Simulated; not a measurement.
# Al_Ge in ThGeO4 (I4_1/amd), charge 0

Aim: the structure, spin and electronic states of Al_Ge in ThGeO4 (I4_1/amd) with charge 0. The model is a cell of 48 host atoms with 1 Ge taken out and 1 Al put in.

Main program and level: unnamed code; plane-wave PAW DFT, PBEsol; relaxation and single points of a defect supercell.

## (1) The starting structure

The cell holds 48 atoms: 8 Th, 7 Ge, 1 Al and 32 O. Cell: a = 9.748 Å, b = 9.748 Å, c = 10.235 Å, α = 58.3°, β = 58.3°, γ = 63.3°. It derives from ThGeO4 (space group I4_1/amd). Nearest the centre at fractional (0.500, 0.500, 0.500): Al15 at 0.00 Å, O30 at 1.76 Å, O47 at 1.76 Å, O34 at 1.76 Å, O19 at 1.76 Å, Th2 at 3.27 Å, Th4 at 3.27 Å, O26 at 3.62 Å.

Screening for the image-charge correction: ε∞ = (3.93, 3.93, 4.27), ε0 = (14.55, 14.55, 13.71), from a response run on this crystal (DFPT, PBEsol) at that run's own cell.

The cell's shortest repeat is 9.7 Å.

The run is spin-polarised, with the moment locked to 1 μB.

## (2) Geometry, PBEsol

Each atom starts 0.08 Å or so off its site in a random direction: a symmetric start keeps its symmetry, and would miss off-centre moves and Jahn–Teller distortions. Forces are taken at the zone centre alone. The electron count is odd, so at least one spin is unpaired; this run locks the moment at 1 μB.

The input, q0_M1.relax/input.yaml:

```yaml
crystal:
  lattice:
    - [0.0, 7.23753662, 6.53044721]
    - [7.23753662, 0.0, 6.53044721]
    - [7.23753662, 7.23753662, 0.0]
  atoms:
    - { symbol: Th, position: [0.0, 0.0, 0.5] }
    - { symbol: Th, position: [0.25, 0.25, 0.75] }
    - { symbol: Th, position: [0.5, 0.5, 0.0] }
    - { symbol: Th, position: [0.75, 0.75, 0.25] }
    - { symbol: Th, position: [0.125, 0.625, 0.375] }
    - { symbol: Th, position: [0.375, 0.875, 0.625] }
    - { symbol: Th, position: [0.625, 0.125, 0.875] }
    - { symbol: Th, position: [0.875, 0.375, 0.125] }
    - { symbol: Ge, position: [0.125, 0.625, 0.875] }
    - { symbol: Ge, position: [0.375, 0.875, 0.125] }
    - { symbol: Ge, position: [0.625, 0.125, 0.375] }
    - { symbol: Ge, position: [0.875, 0.375, 0.625] }
    - { symbol: Ge, position: [0.0, 0.0, 0.0] }
    - { symbol: Ge, position: [0.25, 0.25, 0.25] }
    - { symbol: Ge, position: [0.5, 0.5, 0.5] }
    - { symbol: Ge, position: [0.75, 0.75, 0.75] }
    - { symbol: O, position: [0.00179468, 0.81917169, 0.18082831] }
    - { symbol: O, position: [0.25179468, 0.06917169, 0.43082831] }
    - { symbol: O, position: [0.50179468, 0.31917169, 0.68082831] }
    - { symbol: O, position: [0.75179468, 0.56917169, 0.93082831] }
    - { symbol: O, position: [0.12679468, 0.44417169, 0.87320532] }
    - { symbol: O, position: [0.37679468, 0.69417169, 0.12320532] }
    - { symbol: O, position: [0.62679468, 0.94417169, 0.37320532] }
    - { symbol: O, position: [0.87679468, 0.19417169, 0.62320532] }
    - { symbol: O, position: [0.19417169, 0.87679468, 0.30582831] }
    - { symbol: O, position: [0.44417169, 0.12679468, 0.55582831] }
    - { symbol: O, position: [0.69417169, 0.37679468, 0.80582831] }
    - { symbol: O, position: [0.94417169, 0.62679468, 0.05582831] }
    - { symbol: O, position: [0.06917169, 0.25179468, 0.24820532] }
    - { symbol: O, position: [0.31917169, 0.50179468, 0.49820532] }
    - { symbol: O, position: [0.56917169, 0.75179468, 0.74820532] }
    - { symbol: O, position: [0.81917169, 0.00179468, 0.99820532] }
    - { symbol: O, position: [0.24820532, 0.43082831, 0.25179468] }
    - { symbol: O, position: [0.49820532, 0.68082831, 0.50179468] }
    - { symbol: O, position: [0.74820532, 0.93082831, 0.75179468] }
    - { symbol: O, position: [0.99820532, 0.18082831, 0.00179468] }
    - { symbol: O, position: [0.12320532, 0.80582831, 0.69417169] }
    - { symbol: O, position: [0.37320532, 0.05582831, 0.94417169] }
    - { symbol: O, position: [0.62320532, 0.30582831, 0.19417169] }
    - { symbol: O, position: [0.87320532, 0.55582831, 0.44417169] }
    - { symbol: O, position: [0.05582831, 0.37320532, 0.62679468] }
    - { symbol: O, position: [0.30582831, 0.62320532, 0.87679468] }
    - { symbol: O, position: [0.55582831, 0.87320532, 0.12679468] }
    - { symbol: O, position: [0.80582831, 0.12320532, 0.37679468] }
    - { symbol: O, position: [0.18082831, 0.99820532, 0.81917169] }
    - { symbol: O, position: [0.43082831, 0.24820532, 0.06917169] }
    - { symbol: O, position: [0.68082831, 0.49820532, 0.31917169] }
    - { symbol: O, position: [0.93082831, 0.74820532, 0.56917169] }
  supercell: [1, 1, 1]
  defects: [{ substitution: { at: 14, symbol: Al } }]
basis:
  ecutwfc: 420
  xc_grid: 2
hamiltonian:
  xc: pbesol
kpoints:
  mp_grid: { grid: [1, 1, 1] }
magnetization:
  spin_polarized: true
  initial_magnetization: 1
  spin_locking: { lock_magnetization: hard }
scf:
  occupations: { method: fixed }
  max_iter: 80
output:
  forces: true
  charged_corrections:
    epsilon: [3.93, 3.93, 4.27]
    static_epsilon: [14.55, 14.55, 13.71]
relax:
  f_tol: 0.02
  max_steps: 80
  random_displacement: { amplitude: 0.08, seed: 5250 }
checkpoint:
  write: "../q0_M1.relax.run"
  compress: false
  write_wavefunctions: true
  write_every: 100000
```

Started as:

```bash
> dft run input.yaml --threads 4 --pin off --max-ram 7536MiB --backend cpu --events-out ev --progress --plain --runs-dir out
```

Numbers of over 12 decimals in the logs are rounded to 6 here.

The log of the run:

```text
[... repeated set-up lines and file paths are left out, and long positions are rounded to six places ...]
Engine: dft, aarch64-unknown-linux-gnu
Pseudopotentials: kind: paw
Pseudopotential: Th, paw, valence charge 12, recommended cutoff 420 eV (normal), Th.paw
Pseudopotential: Ge, paw, valence charge 14, recommended cutoff 420 eV (normal), Ge.paw
Pseudopotential: Al, paw, valence charge 3, recommended cutoff 420 eV (normal), Al.paw
Pseudopotential: O, paw, valence charge 6, recommended cutoff 420 eV (normal), O.paw
Functional definition: PBEsol
  exchange = pbesol_x
  correlation = pbesol_c
Crystal: 48 atoms, lattice volume = 684.155 Å³
Basis set: ecut = 420 eV, 13357 PW (Γ), exchange–correlation on 144×144×144 points (8 copies of the dense FFT grid, shifted against one another)
Bands: 243, of which v1, the nominal top of the filled ones, is band 195 counted from 1 (194 counted from 0)
Symmetry: 1 space group operations
k-points: 1
Non-local potential: Th, projectors of the file, l = 0: 3, l = 1: 2, l = 2: 2, l = 3: 3
Non-local potential: Ge, projectors of the file, l = 0: 2, l = 1: 2, l = 2: 3, l = 3: 1
Non-local potential: Al, projectors of the file, l = 0: 2, l = 1: 2, l = 2: 1
Non-local potential: O, projectors of the file, l = 0: 2, l = 1: 2, l = 2: 1
PAW form: soft (Blöchl's): semilocal exchange-correlation on the pseudo side does not see the compensation charge
PAW frozen core: Th, regenerated for the run's functional, and the local potential with it (the file was generated under x = pbe(κ = 0.804, μ = 0.219515), c = pbe(β = 0.066725))
PAW frozen core: Ge, regenerated for the run's functional, and the local potential with it (the file was generated under x = pbe(κ = 0.804, μ = 0.219515), c = pbe(β = 0.066725))
PAW frozen core: Al, regenerated for the run's functional, and the local potential with it (the file was generated under x = pbe(κ = 0.804, μ = 0.219515), c = pbe(β = 0.066725))
PAW frozen core: O, regenerated for the run's functional, and the local potential with it (the file was generated under x = pbe(κ = 0.804, μ = 0.219515), c = pbe(β = 0.066725))
PAW one-centre angular grid: Th, 590 points (default); XC on 64 Gauss nodes
PAW one-centre angular grid: Ge, 590 points (default); XC on 64 Gauss nodes
PAW one-centre angular grid: Al, 110 points (default); XC on 64 Gauss nodes
PAW one-centre angular grid: O, 110 points (default); XC on 64 Gauss nodes
Initial density: superposition of atomic densities (chi_scale 0.1, normalization cell, long waves kept (reshape's long-wave potential 0.07 eV rms))
Starting moments: Σ|m| = 1 μB on 48 of 48 sites
Initial wavefunctions: pseudopotential atomic-orbital guess
Functional: x = pbesol(κ = 0.804, μ = 0.123457), c = pbesol(β = 0.046)
SCF iter   1: F=—  HF=-152758.404465 eV  |F-HF|=—  |Δ(HF+E_count)|=         —  Δρ=3.45e-2 (↑3.14e-2 ↓3.45e-2)  dr2=4.16e1  dr2_m=2.73e-1  M=1.000 μB ∫|m|=1.066 μB  β_m=0.30  ethr=3.10e-3  ⟨swp⟩=4.0  Hψ=1578  notcnv=0  defer=76
preconditioner: auto → Resta (q_TF=auto, 2.483 Å⁻¹)  ε∞=4.5  [insulator: Δε(μ)=0.237 eV  Ē_g=14.664 eV  n_scr=172 (ndim 8)  ℏωp=27.4 eV  f_vac=0.000  ε∞_Penn≈4.5]
spin=Collinear: Resta preconditioning applied to the charge; magnetization (m = ρ↑ − ρ↓) channel mixes plain (no charge-response kernel on spin).
SCF iter   2: F=—  HF=-152752.157782 eV  |F-HF|=—  |Δ(HF+E_count)|=    6.25e0  Δρ=2.42e-2 (↑2.24e-2 ↓2.42e-2)  dr2=1.92e1  dr2_m=9.55e-2  M=1.000 μB ∫|m|=1.081 μB  β_m=0.54  ethr=3.10e-3  ⟨swp⟩=3.0  Hψ=735  notcnv=0  defer=85
SCF iter   3: F=—  HF=-152749.938585 eV  |F-HF|=—  |Δ(HF+E_count)|=    2.22e0  Δρ=3.39e-2 (↑1.51e-2 ↓3.39e-2)  dr2=1.86e1  dr2_m=7.96e-1  M=1.000 μB ∫|m|=1.197 μB  β_m=0.43  ethr=3.10e-3  ⟨swp⟩=4.0  Hψ=1194  notcnv=0  defer=92
SCF iter   4: F=—  HF=-152747.410518 eV  |F-HF|=—  |Δ(HF+E_count)|=    2.53e0  Δρ=1.15e-2 (↑4.70e-3 ↓1.15e-2)  dr2=1.42e0  dr2_m=1.49e-1  M=1.000 μB ∫|m|=1.147 μB  β_m=0.50  ethr=3.10e-3  ⟨swp⟩=2.5  Hψ=772  notcnv=0  defer=93
SCF iter   5: F=—  HF=-152747.330154 eV  |F-HF|=—  |Δ(HF+E_count)|=   8.04e-2  Δρ=8.50e-3 (↑3.49e-3 ↓8.50e-3)  dr2=8.15e-1  dr2_m=8.04e-2  M=1.000 μB ∫|m|=1.141 μB  β_m=0.51  ethr=3.66e-4  ⟨swp⟩=3.0  Hψ=740  notcnv=0  defer=93
SCF iter   6: F=—  HF=-152747.400772 eV  |F-HF|=—  |Δ(HF+E_count)|=   7.06e-2  Δρ=8.71e-3 (↑2.72e-3 ↓8.71e-3)  dr2=7.87e-1  dr2_m=8.89e-2  M=1.000 μB ∫|m|=1.154 μB  β_m=0.44  ethr=2.09e-4  ⟨swp⟩=2.5  Hψ=600  notcnv=0  defer=93
SCF iter   7: F=—  HF=-152747.350087 eV  |F-HF|=—  |Δ(HF+E_count)|=   5.07e-2  Δρ=5.33e-3 (↑1.42e-3 ↓5.33e-3)  dr2=2.56e-1  dr2_m=3.86e-2  M=1.000 μB ∫|m|=1.150 μB  β_m=0.49  ethr=2.02e-4  ⟨swp⟩=2.0  Hψ=518  notcnv=0  defer=93
SCF iter   8: F=—  HF=-152747.347108 eV  |F-HF|=—  |Δ(HF+E_count)|=   2.98e-3  Δρ=4.17e-3 (↑6.00e-4 ↓4.17e-3)  dr2=1.40e-1  dr2_m=2.62e-2  M=1.000 μB ∫|m|=1.149 μB  β_m=0.54  ethr=6.59e-5  ⟨swp⟩=2.0  Hψ=474  notcnv=0  defer=93
SCF iter   9: F=—  HF=-152747.344240 eV  |F-HF|=—  |Δ(HF+E_count)|=   2.87e-3  Δρ=1.98e-3 (↑3.98e-4 ↓1.98e-3)  dr2=2.43e-2  dr2_m=6.26e-3  M=1.000 μB ∫|m|=1.148 μB  β_m=0.77  ethr=3.59e-5  ⟨swp⟩=2.0  Hψ=412  notcnv=0  defer=93
SCF iter  10: F=—  HF=-152747.347855 eV  |F-HF|=—  |Δ(HF+E_count)|=   3.61e-3  Δρ=3.31e-3 (↑4.46e-4 ↓3.31e-3)  dr2=7.76e-2  dr2_m=1.67e-2  M=1.000 μB ∫|m|=1.156 μB  β_m=0.76  ethr=6.24e-6  ⟨swp⟩=3.0  Hψ=687  notcnv=0  defer=93  recentre
SCF iter  11: F=—  HF=-152747.347564 eV  |F-HF|=—  |Δ(HF+E_count)|=   2.91e-4  Δρ=1.36e-3 (↑4.82e-4 ↓1.36e-3)  dr2=1.69e-2  dr2_m=2.41e-3  M=1.000 μB ∫|m|=1.148 μB  β_m=0.56  ethr=6.24e-6  ⟨swp⟩=3.0  Hψ=663  notcnv=0  defer=93
SCF iter  12: F=—  HF=-152747.346917 eV  |F-HF|=—  |Δ(HF+E_count)|=   6.47e-4  Δρ=1.92e-3 (↑1.35e-4 ↓1.92e-3)  dr2=2.32e-2  dr2_m=5.82e-3  M=1.000 μB ∫|m|=1.148 μB  β_m=0.48  ethr=4.35e-6  ⟨swp⟩=2.0  Hψ=552  notcnv=0  defer=93
SCF iter  13: F=—  HF=-152747.346279 eV  |F-HF|=—  |Δ(HF+E_count)|=   6.38e-4  Δρ=6.09e-4 (↑6.46e-5 ↓6.09e-4)  dr2=2.64e-3  dr2_m=5.95e-4  M=1.000 μB ∫|m|=1.148 μB  β_m=0.49  ethr=4.35e-6  ⟨swp⟩=1.0  Hψ=397  notcnv=0  defer=92
SCF iter  14: F=—  HF=-152747.347282 eV  |F-HF|=—  |Δ(HF+E_count)|=   1.00e-3  Δρ=1.52e-4 (↑4.31e-5 ↓1.52e-4)  dr2=1.50e-4  dr2_m=3.71e-5  M=1.000 μB ∫|m|=1.149 μB  β_m=0.59  ethr=6.78e-7  ⟨swp⟩=1.5  Hψ=498  notcnv=0  defer=91
SCF iter  15: F=—  HF=-152747.347299 eV  |F-HF|=—  |Δ(HF+E_count)|=   1.71e-5  Δρ=9.98e-5 (↑4.24e-5 ↓9.98e-5)  dr2=1.01e-4  dr2_m=9.03e-6  M=1.000 μB ∫|m|=1.149 μB  β_m=0.48  ethr=3.87e-8  ⟨swp⟩=2.0  Hψ=661  notcnv=0  defer=91
[...]
relax step   4: F+E_penalty+E_count = -152749.91745094 eV  Δ(F+E_penalty+E_count) = -9.726e-3 eV  max|allowed force component| = 4.355e-2 eV/Å  Δτ_max = 0.0365 Å  (13 SCF iters, dr2 threshold 2.37e-6 eV, accepted)
relax step   5: F+E_penalty+E_count = -152749.91913486 eV  Δ(F+E_penalty+E_count) = -1.684e-3 eV  max|allowed force component| = 5.225e-2 eV/Å  Δτ_max = 0.0221 Å  (41 SCF iters, accepted)
SCF iter   1: F=—  HF=-152749.919728 eV  |F-HF|=—  |Δ(HF+E_count)|=         —  Δρ=8.00e-4 (↑3.17e-4 ↓8.00e-4)  dr2=5.68e-3  dr2_m=8.34e-4  M=1.000 μB ∫|m|=1.153 μB  β_m=0.30  ethr=3.25e-6  ⟨swp⟩=5.0  Hψ=976  notcnv=0  defer=93
SCF iter   2: F=—  HF=-152749.924556 eV  |F-HF|=—  |Δ(HF+E_count)|=   4.83e-3  Δρ=5.60e-3 (↑2.75e-4 ↓5.60e-3)  dr2=2.78e-1  dr2_m=4.71e-2  M=1.000 μB ∫|m|=1.164 μB  β_m=0.17  ethr=1.46e-6  ⟨swp⟩=2.0  Hψ=656  notcnv=0  defer=92  recentre
SCF iter   3: F=—  HF=-152749.919638 eV  |F-HF|=—  |Δ(HF+E_count)|=   4.92e-3  Δρ=3.66e-4 (↑2.51e-4 ↓3.66e-4)  dr2=1.25e-3  dr2_m=1.09e-4  M=1.000 μB ∫|m|=1.153 μB  β_m=0.07  ethr=1.46e-6  ⟨swp⟩=2.0  Hψ=568  notcnv=0  defer=86
SCF iter   4: F=—  HF=-152749.919601 eV  |F-HF|=—  |Δ(HF+E_count)|=   3.75e-5  Δρ=2.50e-4 (↑2.01e-4 ↓2.50e-4)  dr2=6.21e-4  dr2_m=3.37e-5  M=1.000 μB ∫|m|=1.153 μB  β_m=0.16  ethr=3.22e-7  ⟨swp⟩=1.0  Hψ=402  notcnv=0  defer=84
SCF iter   5: F=—  HF=-152749.919514 eV  |F-HF|=—  |Δ(HF+E_count)|=   8.63e-5  Δρ=1.19e-4 (↑5.58e-5 ↓1.19e-4)  dr2=1.55e-4  dr2_m=1.77e-5  M=1.000 μB ∫|m|=1.153 μB  β_m=0.31  ethr=1.60e-7  ⟨swp⟩=2.0  Hψ=463  notcnv=0  defer=84
SCF iter   6: F=—  HF=-152749.919522 eV  |F-HF|=—  |Δ(HF+E_count)|=   7.67e-6  Δρ=6.12e-5 (↑1.95e-5 ↓6.12e-5)  dr2=3.74e-5  dr2_m=5.11e-6  M=1.000 μB ∫|m|=1.153 μB  β_m=0.51  ethr=3.98e-8  ⟨swp⟩=2.0  Hψ=463  notcnv=0  defer=84
SCF iter   7: F=—  HF=-152749.920541 eV  |F-HF|=—  |Δ(HF+E_count)|=   1.02e-3  Δρ=4.96e-5 (↑9.97e-6 ↓4.96e-5)  dr2=2.19e-5  dr2_m=3.67e-6  M=1.000 μB ∫|m|=1.153 μB  β_m=0.47  ethr=9.62e-9  ⟨swp⟩=1.0  Hψ=402  notcnv=0  defer=84
SCF iter   8: F=—  HF=-152749.920541 eV  |F-HF|=—  |Δ(HF+E_count)|=   1.29e-7  Δρ=3.58e-5 (↑4.73e-6 ↓3.58e-5)  dr2=1.11e-5  dr2_m=1.97e-6  M=1.000 μB ∫|m|=1.153 μB  β_m=0.57  ethr=5.63e-9  ⟨swp⟩=1.0  Hψ=402  notcnv=0  defer=84
SCF iter   9: F=—  HF=-152749.920541 eV  |F-HF|=—  |Δ(HF+E_count)|=   1.63e-7  Δρ=1.75e-5 (↑1.83e-6 ↓1.75e-5)  dr2=2.72e-6  dr2_m=4.71e-7  M=1.000 μB ∫|m|=1.153 μB  β_m=0.50  ethr=2.85e-9  ⟨swp⟩=1.0  Hψ=402  notcnv=0  defer=84
iter 10 did not close the SCF: its close was put off for a magnetic moment that had not settled (scf_convergence_deferred on its scf_iter line)
SCF iter  10: F=-152749.920541 eV  HF=-152749.920541 eV  |F-HF|=3.79e-8  |Δ(HF+E_count)|=   1.26e-8  Δρ=2.68e-6 (↑6.04e-7 ↓2.68e-6)  dr2=6.73e-8  dr2_m=1.12e-8  M=1.000 μB ∫|m|=1.153 μB  β_m=0.58  ethr=2.57e-11  ⟨swp⟩=2.0  Hψ=1285  notcnv=0
iter 11 did not close the SCF: its close was put off for a magnetic moment that had not settled (scf_convergence_deferred on its scf_iter line)
SCF iter  11: F=-152749.920541 eV  HF=-152749.920541 eV  |F-HF|=8.73e-10  |Δ(HF+E_count)|=   1.08e-8  Δρ=6.82e-7 (↑2.57e-7 ↓6.82e-7)  dr2=4.64e-9  dr2_m=6.49e-10  M=1.000 μB ∫|m|=1.153 μB  β_m=0.73  ethr=1.73e-11  ⟨swp⟩=1.5  Hψ=953  notcnv=0
SCF iter  12: F=-152749.920541 eV  HF=-152749.920541 eV  |F-HF|=9.31e-10  |Δ(HF+E_count)|=   2.21e-9  Δρ=2.91e-7 (↑2.05e-7 ↓2.91e-7)  dr2=1.40e-9  dr2_m=4.73e-11  M=1.000 μB ∫|m|=1.153 μB  ethr=1.19e-12  ⟨swp⟩=1.0  Hψ=1087  notcnv=0
SCF 6 converged in 12 iterations: F = -152749.920541 eV  dr2 = 1.40e-9
relax step   6: F+E_penalty+E_count = -152749.92054147 eV  Δ(F+E_penalty+E_count) = -1.407e-3 eV  max|allowed force component| = 1.427e-2 eV/Å  Δτ_max = 0.0111 Å  (12 SCF iters, accepted)
NSCF: frozen V_eff on 1 k-points
the band table was solved once a step of the walk had ended and its energy, with any forces and stress, was formed, with the checks that follow a solve (2288 applications of the Hamiltonian). They found nothing against the state; [...]
SCF converged after 12 iterations
Stability checked in part: among states of this total moment the steps that led to this state did not find it unstable. No probe was made; neither looks for a lower state of another moment (fixed_total_moment; see scf.lower_state_search)
Magnetization: 1.0000 μB (195.0000 up, 194.0000 down)
Absolute magnetization: 1.1558 μB (∫|ρ↑−ρ↓|, with the PAW one-centre terms)
Spin contamination: 0.0008 ħ² per cell (⟨S²⟩ above its minimum at these occupations)
Per-site moments (μB) at R_I (Å): [(0.000889709, 0.965602), (0.00911721, 0.970699), (0.000737364, 0.965838), [... 45 left out ...]
Free energy (F): -152749.920541 eV
Harris-Foulkes:  -152749.920541 eV  (|F-HF|=9.31e-10)
Internal energy: -152749.920541 eV  (E = F + TS)
E sigma→0 (E₀):  -152749.920541 eV
Fermi energy:    7.641874 (↑ 7.533787, ↓ 7.641874) eV
--- Per-component energies (eV) ---
  E_band       = -1459.213269
  E_kinetic    = 8232.717310
  E_local      = -34518.180252  (includes V_loc(G=0)·N_el)
  E_nonlocal   = 5814.789989
  E_hartree    = 13850.846889
  E_xc         = -5992.022050
  E_vxc        = -4906.677086  (∫ρ·V_xc dr)
  E_paw        = -114211.899670  (= ΣΔE_a)
  E_vpaw       = -3783.636982  (= ΣTr[D̂ρ^β])
  E_aug_tail   = 0.078667  (compensation charges beyond the density's cutoff)
  E_ewald      = -25934.923959
  E_core_change = 8.672535  (= ΣΔE_core)
  E_smearing   = -0.000000  (= −TS)
  E_closure    = 0.000000  (closes the sum)
  Σ components = -152749.920541   (vs F -152749.920541, Δ=0.00e0)
--- Forces (eV/Å), atoms counted from 1 ---
  atom   1  Th    -0.00198916    -0.00126970    -0.00049457
  atom   2  Th    -0.00095776     0.00074381     0.00289855
  [... 1 atom left out ...]
  atom   4  Th    -0.00015555     0.00181978    -0.00089896
  [... 10 atoms left out ...]
  atom  15  Al    -0.00340120     0.00129596    -0.00010550
  [... 3 atoms left out ...]
  atom  19  O      0.01427059    -0.00083393    -0.00078459
  [... 1 atom left out ...]
  atom  21  O      0.00071963     0.00581439    -0.00040902
  [... 4 atoms left out ...]
  atom  26  O      0.00028844    -0.00502236    -0.00234718
  [... 3 atoms left out ...]
  atom  30  O     -0.01137455    -0.00060397    -0.00198289
  [... 3 atoms left out ...]
  atom  34  O      0.00037041     0.01185692     0.00370409
  [... 8 atoms left out ...]
  atom  43  O     -0.00565618     0.00039397     0.00029356
  [... 3 atoms left out ...]
  atom  47  O      0.00084897    -0.01309329     0.00168347
  [... 1 atom left out ...]
  max |Σ_I F_I| component: 1.07e-5 eV/Å
--- Band table (eV) ---
  k-point 0 ↑: bands = ["-28.8900", "-28.8798", "-28.8204", "-28.8131", [... 235 left out ...] "13.6847", "13.7071", "13.7072", "13.7167"]
  k-point 0 ↓: bands = ["-28.8887", "-28.8790", "-28.8140", "-28.8066", [... 235 left out ...] "13.6903", "13.7127", "13.7174", "13.7213"]
--- Relaxed structure (6 steps of the walk, 6 accepted, 0 SCFs on fresh bases) ---
  F+E_penalty+E_count = -152749.92054147 eV   max|allowed force component| = 1.427e-2 eV/Å
  atoms:
    - { symbol: Th, position: [-0.000287, 0.001391, 0.499655] }
    - { symbol: Th, position: [0.252762, 0.254433, 0.746592] }
    [... 1 atom left out ...]
    - { symbol: Th, position: [0.746638, 0.748319, 0.252710] }
    [... 10 atoms left out ...]
    - { symbol: Al, position: [0.499719, 0.501368, 0.499657] }
    [... 3 atoms left out ...]
    - { symbol: O, position: [0.498621, 0.318219, 0.681736] }
    [... 1 atom left out ...]
    - { symbol: O, position: [0.122936, 0.446584, 0.874694] }
    [... 4 atoms left out ...]
    - { symbol: O, position: [0.444834, 0.124662, 0.556124] }
    [... 3 atoms left out ...]
    - { symbol: O, position: [0.316642, 0.500221, 0.501749] }
    [... 3 atoms left out ...]
    - { symbol: O, position: [0.500845, 0.684443, 0.497570] }
    [... 8 atoms left out ...]
    - { symbol: O, position: [0.554528, 0.878167, 0.124570] }
    [... 3 atoms left out ...]
    - { symbol: O, position: [0.682841, 0.502504, 0.317542] }
    [... 1 atom left out ...]
```

It took 1.8 min on 4 threads of Arm Neoverse V1, shared host; peak memory 1.4 GiB.

Step by step:

```
step  energy less that of the first step (eV)  largest force component (eV/Å)
   1                                   0.0000                          4.4680
   2                                  -1.0898                          2.8483
   3                                  -2.5604                          0.1949
   4                                  -2.5702                          0.0436
   5                                  -2.5718                          0.0522
   6                                  -2.5732                          0.0143
```

The atoms that moved most (Å, from the sites as typed, ahead of the random displacement, the mean shift of all atoms taken out):

```
atom      dx      dy      dz  length
 Th6  -0.046   0.000  -0.004   0.046
 Th8   0.046   0.000  -0.004   0.046
 Th5   0.000   0.045   0.004   0.046
 Th7   0.000  -0.045   0.004   0.046
 Th4   0.000   0.000  -0.040   0.040
 Th2   0.000   0.000   0.040   0.040
 O19  -0.008  -0.012  -0.034   0.037
 O47   0.012   0.007   0.034   0.037
```

The largest force component ends at 0.0143 eV/Å, within the tolerance of 0.02 eV/Å. The energy fell by 2.57 eV, counted from the randomly displaced start.

Neighbours of Al15 at the end:

```
atom  distance (Å)
 O34         1.778
 O30         1.779
 O19         1.779
 O47         1.779
 Th4         3.225
 Th2         3.225
 O21         3.649
 O26         3.649
 O43         3.649
 O40         3.650
```

(Continued in part 2 of 2.)

[Logs are printed without paths, hosts, clocks, repeated set-up lines and the standing remarks that a program may print on its own settings, such as how far it seeks lower states.]

[Hosts, paths, dates, database ids (printed as entryN), source tags and the programs' standing remarks are cut or masked in the printed files.]

[A defect's name tells the site on which it was built; relaxed atoms can leave that site.]

[For some hosts the program warned that the k-mesh of the response run may be too coarse for force constants and the static dielectric constant; such warnings are not shown here.]
